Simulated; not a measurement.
# Magnetic state of NiO from several starts, part 2 of 2

Does NiO prefer parallel or opposed moments?

Plane-wave spin-polarised DFT; first run at PBEsol with U = 6 eV on Ni d; each input names its own settings.

So far, largest site moment (μB): step 2 (start 1: ferro +) 1.70; step 3 (run 2 (antiferro q=(0,1/2,1/2) +−)) 1.71; step 4 (order 3, typed as antiferro q=(0,0,1/2) +−) 1.64.

## (5) Start 4: ferro +

Level of this step: PBEsol with U = 6 eV on Ni d; plane-wave spin-polarised DFT, collinear, PAW, self-consistent single point; PAW set soft_1.

An open shell under U can end in several orbital states, so this order is run again from the occupation matrices of the lowest run so far.

Input file input.yaml:

```yaml
crystal:
  lattice:
    - [0.0, 2.0859016414, 2.0859016414]
    - [2.0859016414, 0.0, 2.0859016414]
    - [2.0859016414, 2.0859016414, 0.0]
  atoms:
    - { symbol: Ni, position: [0.0, 0.0, 0.0], spin: 2.0 }
    - { symbol: O, position: [0.5, 0.5, 0.5] }
magnetization:
  spin_polarized: true
kpoints:
  mp_grid: { grid: [12, 12, 12] }
hamiltonian:
  xc: pbesol
  hubbard:
    occupation_matrices:
      a0_more:
        matrix:
          - [0.9945, 0.0, 0.0, 0.0, 0.0]
          - [0.0, 0.998, 0.0, 0.0, 0.0]
          - [0.0, 0.0, 0.998, 0.0, 0.0]
          - [0.0, 0.0, 0.0, 0.9945, 0.0]
          - [0.0, 0.0, 0.0, 0.0, 0.998]
      a0_less:
        matrix:
          - [0.1849, -0.0001, -0.0001, 0.0, 0.0002]
          - [-0.0001, 0.9965, 0.0, -0.0002, 0.0]
          - [-0.0001, 0.0, 0.9965, 0.0002, 0.0]
          - [0.0, -0.0002, 0.0002, 0.1849, 0.0]
          - [0.0002, 0.0, 0.0, 0.0, 0.9965]
    sites:
      - { site: 0, l: d, u_eff: 6.0, starting_ns: [{ spin: up, occupation_matrix: a0_more }, { spin: down, occupation_matrix: a0_less }] }
    projectors: ortho-atomic
  pseudopotentials: { kind: paw, paw: { folder: soft_1 }, xc_functional: pbe }
scf:
  occupations: { method: fermi_dirac, width: 0.05 }
  lower_state_search: "off"
checkpoint:
  write: ground.run
  compress: false
  write_wavefunctions: false
  write_every: 100000
```

The run is started by

```console
$ dft run input.yaml --threads 4 --pin off --max-ram 8192MiB --backend cpu --events-out ev --progress --plain --runs-dir out
```

Numbers of over 12 decimals in the logs are rounded to 6 here.

What it wrote:

```text
[...]
Per-site moments (μB) at R_I (Å): [(1.704562, 0.860434), (0.221722, 0.860434)]
Free energy (F): -6363.143716 eV
[...]
Internal energy: -6363.143716 eV  (E = F + TS)
E sigma→0 (E₀):  -6363.143716 eV
Fermi energy:    14.496882 eV
[...]
--- Specified on-site occupations, and those of the state reported ---
  electrons in the specified blocks: 8.3423 specified, 8.3013 found
[...]
Occupation matrices written to <dir>
[key lines of the parts left out:]
SCF converged after 11 iterations
Magnetization: 2.0000 μB (13.0000 up, 11.0000 down)
```

It took 6.7 s on 4 threads of Intel Xeon Platinum 8488C (Sapphire Rapids), shared host; peak memory 0.61 GiB.

The run ends ferromagnetic, with moments up to 1.70 μB.

It ends on the same state as the earlier run of this order.

## (6) Order 5, typed as antiferro q=(0,1/2,1/2) +−

An open shell under U can end in several orbital states, so this order is run again from the occupation matrices of the lowest run so far.

Changes to input.yaml since step 5:

```diff
@@ -3,6 +3,8 @@
     - [0.0, 2.0859016414, 2.0859016414]
-    - [2.0859016414, 0.0, 2.0859016414]
-    - [2.0859016414, 2.0859016414, 0.0]
+    - [4.1718032828, 0.0, 4.1718032828]
+    - [4.1718032828, 2.0859016414, 2.0859016414]
   atoms:
     - { symbol: Ni, position: [0.0, 0.0, 0.0], spin: 2.0 }
+    - { symbol: Ni, position: [0.0, 0.5, 0.0], spin: -2.0 }
+    - { symbol: O, position: [0.5, 0.0, 0.5] }
     - { symbol: O, position: [0.5, 0.5, 0.5] }
@@ -11,3 +13,3 @@
 kpoints:
-  mp_grid: { grid: [12, 12, 12] }
+  mp_grid: { grid: [12, 6, 12] }
 hamiltonian:
@@ -32,2 +34,3 @@
       - { site: 0, l: d, u_eff: 6.0, starting_ns: [{ spin: up, occupation_matrix: a0_more }, { spin: down, occupation_matrix: a0_less }] }
+      - { site: 1, l: d, u_eff: 6.0, starting_ns: [{ spin: up, occupation_matrix: a0_less }, { spin: down, occupation_matrix: a0_more }] }
     projectors: ortho-atomic
```

What it wrote:

```text
[...]
Crystal: 4 atoms, lattice volume = 36.303 Å³
Basis set: ecut = 420 eV, 681 PW (Γ), FFT grids on a1, a2−a3, −a1+a3
Bands: 32, of which v1, the nominal top of the filled ones, is band 24 counted from 1 (23 counted from 0)
Symmetry: 2 space group operations
k-points: 436 of 864
[...]
Starting moments: Σ|m| = 4 μB on 2 of 4 sites
[...]
Free energy (F): -12726.260939 eV
[...]
Internal energy: -12726.260939 eV  (E = F + TS)
E sigma→0 (E₀):  -12726.260939 eV
Fermi energy:    14.639275 eV
[...]
--- Specified on-site occupations, and those of the state reported ---
  electrons in the specified blocks: 16.6846 specified, 16.5868 found
[...]
Occupation matrices written to <dir>
[key lines of the parts left out:]
SCF converged after 11 iterations
Magnetization: 0.0000 μB (24.0000 up, 24.0000 down)
```

Elapsed: 9.9 s, on 4 threads; peak memory 1 GiB; 36 s of CPU time.

The run ends antiferromagnetic, with moments up to 1.71 μB, 6.62 meV an atom above the first run in free energy.

It ends on the same state as the earlier run of this order.

## (7) Energies of the orders

Lowest of the starts tried; no proof of the ground state. Ranking, by row:

```csv
typed order,final state,order kept,energy over the lowest (meV an atom),energy (meV a magnetic atom),largest moment (μB),net moment (μB a cell),atoms
"antiferro q=(0,0,1/2) +-",antiferromagnetic,yes,0,0,1.638,0,4
ferro +,ferromagnetic,yes,59.13,118.3,1.705,2,2
"antiferro q=(0,1/2,1/2) +-",antiferromagnetic,yes,65.79,131.6,1.714,0,4
```

## (8) Do the couplings give these energies?

Couplings from a run on the lowest state (constrained moments), the nearest shells, then any above a tenth of the largest J:

```csv
pair,distance (Å),mean J (meV),range within the shell (meV)
Ni–Ni,2.95,0.646,0.14
Ni–Ni,4.17,-9.40,0
Ni–Ni,5.11,0.0130,0
Ni–Ni,5.90,-0.253,0
Ni–Ni,6.60,-0.0175,0.0071
Ni–Ni,7.23,-0.0109,0
Ni–Ni,7.80,-7.2e-4,0
Ni–Ni,8.34,0.196,0
```

With E = −Σ J e·e over ordered pairs, summed pair by pair out to 8.85 Å, the orders cost (meV a magnetic atom):

```csv
typed order,self-consistent,from the couplings
"antiferro q=(0,0,1/2) +-",0.0,0.0
ferro +,118.3,106.3
"antiferro q=(0,1/2,1/2) +-",131.6,116.2
```

## (9) What came out

```json
{
 "lowest state found": "antiferromagnetic (typed antiferro q=(0,0,1/2) +−)",
 "largest site moment in that state": "1.64 μB",
 "net moment a cell in that state": "0 μB",
 "next state": "ferromagnetic, 118 meV a magnetic atom higher"
}
```

In words: Of the runs that finished, the antiferromagnetic state from the start «antiferro q=(0,0,1/2) +−» lies lowest, with moments up to 1.64 μB, 118 meV a magnetic atom below the next, a ferromagnetic state. The moments on Ni change by no more than 5 % between the orders, so they keep their size. The couplings rank the orders as the self-consistent runs do; the largest miss is 15.4 meV, on an order at 132 meV.

Caveats: Only 3 distinct end states were reached, which is no proof of the ground state: further patterns and wavevectors are not in the ranking. The cell is a database entry; whether it is the phase that this substance takes at low temperature was not checked, so the results belong to this structure alone. The program's own search for lower states was off in the run that this rests on.

[Logs and program files are shortened in this print: banners, set-up blocks, solver, clock and traceback lines can be left out without a mark of their own.]

[Logs are printed without paths, hosts, clocks, repeated set-up lines and the standing remarks that a program may print on its own settings, such as how far it seeks lower states.]

[Hosts, paths, dates, database ids (printed as entryN), source tags and the programs' standing remarks are cut or masked in the printed files.]

[Where a cell is said to come from a database of computed structures, the database is the Materials Project.]
